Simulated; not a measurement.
## LiMnPO4 (Lithiophilite): checking a spin model with pencil and paper

The couplings of LiMnPO4 (Lithiophilite) come from one DFT run. What ordering temperature do they give in mean field, and can the program's values be reproduced by hand?

Calculated with an electronic-structure code; PBEsol with U = 4 eV on Mn d; plane-wave spin-polarised DFT, collinear, default PAW files, exchange couplings from one run's states.

**Measured values to reproduce.**

“High-pressure optical floating-zone growth of Li(Mn,Fe)PO4 single crystals” (2017, arxiv:1702.01138) reports for LiMnPO4, olivine, by SQUID magnetometry, d(chi T)/dT anomaly (floating-zone single crystal): ordering temperature (Neel temperature) 32.5 ± 0.5 K.

In doubt: warnings of the run leave room for a lower electronic state (in some of the runs), so energies may not be the lowest and differences between runs may mislead; couplings from runs with rigid moments are approximate, which bears on exchange couplings and what follows from them.

## Step 1: Starting point

It takes space group Pnma (No. 62, orthorhombic). Conventional cell: a = 10.460 Å, b = 6.100 Å, c = 4.744 Å, α = 90.00°, β = 90.00°, γ = 90.00°. Li has 6 O at 2.11 to 2.22 Å nearest. Mn has 6 O at 2.13 to 2.28 Å nearest. Nearest to P lie 4 O at 1.53 to 1.55 Å. O has 1 P at 1.54 Å and 2 Li at 2.22 Å and 1 Mn at 2.24 Å nearest. Nearest to O lie 1 P at 1.53 Å and 2 Li at 2.11 Å and 1 Mn at 2.14 Å. Nearest to O lie 1 P at 1.55 Å and 2 Mn at 2.13 to 2.28 Å and 1 Li at 2.16 Å. Farther neighbours and most contacts between anions are not listed.

## Step 2: The couplings

File input.yaml:

```yaml
crystal:
  lattice:
    - [10.46, 0.0, 0.0]
    - [0.0, 6.1, 0.0]
    - [0.0, 0.0, 4.744]
  atoms:
    - { symbol: Li, position: [0.0, 0.0, 0.0] }
    - { symbol: Li, position: [0.5, 0.0, 0.5] }
    - { symbol: Li, position: [0.0, 0.5, 0.0] }
    - { symbol: Li, position: [0.5, 0.5, 0.5] }
    - { symbol: Mn, position: [0.7183, 0.25, 0.9719], spin: 4.2 }
    - { symbol: Mn, position: [0.7817, 0.75, 0.4719], spin: -4.2 }
    - { symbol: Mn, position: [0.2817, 0.75, 0.0281], spin: -4.2 }
    - { symbol: Mn, position: [0.2183, 0.25, 0.5281], spin: 4.2 }
    - { symbol: P, position: [0.9077, 0.25, 0.4081] }
    - { symbol: P, position: [0.5923, 0.75, 0.9081] }
    - { symbol: P, position: [0.0923, 0.75, 0.5919] }
    - { symbol: P, position: [0.4077, 0.25, 0.0919] }
    - { symbol: O, position: [0.9032, 0.25, 0.7336] }
    - { symbol: O, position: [0.5968, 0.75, 0.2336] }
    - { symbol: O, position: [0.0968, 0.75, 0.2664] }
    - { symbol: O, position: [0.4032, 0.25, 0.7664] }
    - { symbol: O, position: [0.5439, 0.25, 0.2073] }
    - { symbol: O, position: [0.9561, 0.75, 0.7073] }
    - { symbol: O, position: [0.4561, 0.75, 0.7927] }
    - { symbol: O, position: [0.0439, 0.25, 0.2927] }
    - { symbol: O, position: [0.8391, 0.0492, 0.2781] }
    - { symbol: O, position: [0.6609, 0.9508, 0.7781] }
    - { symbol: O, position: [0.1609, 0.5492, 0.7219] }
    - { symbol: O, position: [0.3391, 0.4508, 0.2219] }
    - { symbol: O, position: [0.1609, 0.9508, 0.7219] }
    - { symbol: O, position: [0.3391, 0.0492, 0.2219] }
    - { symbol: O, position: [0.8391, 0.4508, 0.2781] }
    - { symbol: O, position: [0.6609, 0.5492, 0.7781] }
magnetization:
  spin_polarized: true
kpoints:
  mp_grid: { grid: [4, 4, 6] }
  band_path:
    path:
      - [0.0, 0.0, 0.0]
      - [0.5, 0.0, 0.0]
      - [0.5, 0.5, 0.0]
      - [0.0, 0.0, 0.0]
      - [0.0, 0.0, 0.5]
      - [0.5, 0.5, 0.5]
      - [0.0, 0.5, 0.0]
    npoints: 11
hamiltonian:
  xc: pbesol
  hubbard:
    sites: [{ species: Mn, l: d, u_eff: 4.0, starting_ns: occupation_matrices }]
    projectors: ortho-atomic
scf:
  occupations: { method: fermi_dirac, width: 0.02 }
  lower_state_search: "off"
output:
  write_bands: true
  eigenstates:
    nscf_kmesh: { grid: [4, 6, 6] }
    top_band: c188
    exchange_couplings: { magnetic: [{ species: Mn }] }
checkpoint:
  read: ground.run
```

The run is started by

```
$ dft run input.yaml --threads 32 --pin off --max-ram 92160MiB --backend cuda --events-out ev --progress --plain --runs-dir out --max-vram 78GiB
```

Numbers of over 12 decimals in the logs are rounded to 6 here.

The log of the run:

```text
Warning: checkpoint.read: this deck types DFT+U occupations (hamiltonian.hubbard.sites[].starting_ns) that are not shown to be those of the saved run. The run lays them and its moments on the saved charge alone, without the saved matrices and orbitals. Where it can, it adopts starting moments for atoms that the deck gives none. It can end on another state than the saved one. A deck that types no starting_ns takes the saved state as far as its other differences allow
[...]
k-point 35 ↓: bands = ["-73.3377", "-73.3377", "-68.3164", "-68.3164", "-42.2900", "-42.2900", "-42.1973", "-42.1973", "-42.1818", "-42.1818", "-37.3686", "-37.3686", "-37.2548", "-37.2548", "-37.2452", "-37.2452", "-36.7074", "-36.7074", "-36.7073", "-36.7073", "-14.6833", "-14.6833", "-14.6633", "-14.6633", "-12.2289", "-12.2289", "-12.2185", "-12.2185", "-12.0660", "-12.0660", "-12.0378", "-12.0378", "-12.0334", [...]
Occupation matrices written to <dir>
[key lines of the parts left out:]
SCF converged after 14 iterations
```

The job ended after 61 s (1 × NVIDIA GB200 with 32 threads of Arm Neoverse V2, shared host; peak memory 8.8 GiB; 7.6 min of CPU time).

This run about the antiferromagnetic state, at constrained moments, gave the couplings below. The convention is E = −Σ J_ij e_i·e_j over ordered pairs of unit vectors, so every pair counts twice and J > 0 favours parallel moments. The Mn atoms that carry the moments see the same couplings, so one of them stands for all; s is +1 for neighbours whose moment is parallel in this state and −1 for opposed ones.

```
distance (Å)  neighbours z   s  J (meV)
        3.92             4  -1    -1.52
        4.74             2  +1  -0.0348
        5.50             2  -1   -0.513
        5.64             2  +1  -0.0192
        5.86             2  +1  -0.0638
        6.10             2  +1    -0.18
```

Shells beyond 6.10 Å are left out: from this cut on the running sum stays, over the next shells, within 2.5 % of the sum out to 10.5 Å, so closeness to the program's value is partly built in; the exercise shows the formula.

## Step 3: The molecular field

Replace the neighbours of one spin by their thermal mean, ⟨e_j⟩ = s_j m ẑ. Since each pair enters the energy twice, the spin feels E = −h e_z with h = 2 J₀ m and J₀ = Σ z s J. A classical unit vector in this field has m = L(h/k_BT), and the Langevin function starts as L(x) ≈ x/3. A solution with m ≠ 0 first appears where 2 J₀/(3 k_BT) = 1.

| distance (Å) | z × s × J | term (meV) | running J₀ (meV) | 2 J₀/3k_B (K) |
| --- | --- | --- | --- | --- |
| 3.92 | 4 × (-1) × (-1.52) | 6.08 | 6.08 | 47.0 |
| 4.74 | 2 × (+1) × (-0.0348) | -0.0696 | 6.01 | 46.5 |
| 5.50 | 2 × (-1) × (-0.513) | 1.03 | 7.04 | 54.4 |
| 5.64 | 2 × (+1) × (-0.0192) | -0.0384 | 7.00 | 54.1 |
| 5.86 | 2 × (+1) × (-0.0638) | -0.128 | 6.87 | 53.2 |
| 6.10 | 2 × (+1) × (-0.18) | -0.36 | 6.51 | 50.4 |

With k_B = 0.08617 meV/K: T = 2 × 6.510 / (3 × 0.08617) = 50.4 K. The program, summing all shells, gives 50.5 K.

## Step 4: A check against total energies

The energy of a collinear order is −Σ z s J a spin, with the signs s of that order. Summed by program over every pair out to 10.5 Å, against the free energies of self-consistent runs at a smearing of 0.02 eV (meV a magnetic atom, above «antiferro +−−+»; q in fractions of the reciprocal vectors of the smallest cell):

| typed order | from the couplings | self-consistent | largest moment (μB) |
| --- | --- | --- | --- |
| antiferro +−+− | 1.76 | 1.59 | 4.21 |
| ferri +++− | 6.95 | 6.09 | 4.21 |
| antiferro ++−− | 11.8 | 10.1 | 4.21 |
| ferro ++++ | 14.2 | 12.7 | 4.21 |

## Step 5: What came out

| Property | Result |
| --- | --- |
| J₀ from the table | 6.51 meV |
| mean-field temperature by hand | 50.4 K |
| mean-field temperature of the program | 50.5 K |

In words: The table gives J₀ = 6.51 meV and a mean-field temperature of 50.4 K, 0.22 % from the program's value. Summed by distance, the neighbours at 3.92 Å support the order most, with 6.08 meV. The negative terms, 4 of 6, work against the order and lower J₀ by 0.596 meV together. The couplings miss the energies of the other orders by up to 17 %; leaving out the last 1 Å of pairs moves the sums by under 0.01 meV. Fluctuations lower the estimate: 29.8 K by Tyablikov, against 50.5 K in mean field.

Caveats: The temperatures are classical; the common factor (S+1)/S = 1.4 would raise each of them, so which level comes nearest to experiment can rest on a cancellation. In sibling runs with other settings (the kind of rotation, the Hubbard U, the functional and Hund's J; 7 of 7 at rigid moments) the mean-field temperature, where this order stays the lowest by its couplings, runs from 37.1 to 135 K. This exercise is set only for crystals whose listed pairs give the program's mean-field value within 4 %, so that agreement is no test of the method. Temperatures are for classical spins of fixed length. The cell is a database entry; whether it is the phase that this substance takes at low temperature was not checked, so the results belong to this structure alone. The program's own search for lower states was off in the run that this rests on.

Calculation against experiment:

| quantity | measured | mean field, by hand | Tyablikov |
| --- | --- | --- | --- |
| ordering temperature (K) | 32.5 | 50 (+55.0 %) | 30 (-8.4 %) |

Measured values from arxiv:1702.01138 (2017).

How well it matches: For the ordering temperature, of the levels listed nearest comes Tyablikov (-8.4 %) and farthest mean field, by hand (+55.0 %). No cell relaxation is part of this session.

[Logs and program files are shortened in this print: banners, set-up blocks, solver, clock and traceback lines can be left out without a mark of their own.]

[Logs are printed without paths, hosts, clocks, repeated set-up lines and the standing remarks that a program may print on its own settings, such as how far it seeks lower states.]

[Hosts, paths, dates, database ids (printed as entryN), source tags and the programs' standing remarks are cut or masked in the printed files.]

[Where a cell is said to come from a database of computed structures, the database is the Materials Project.]
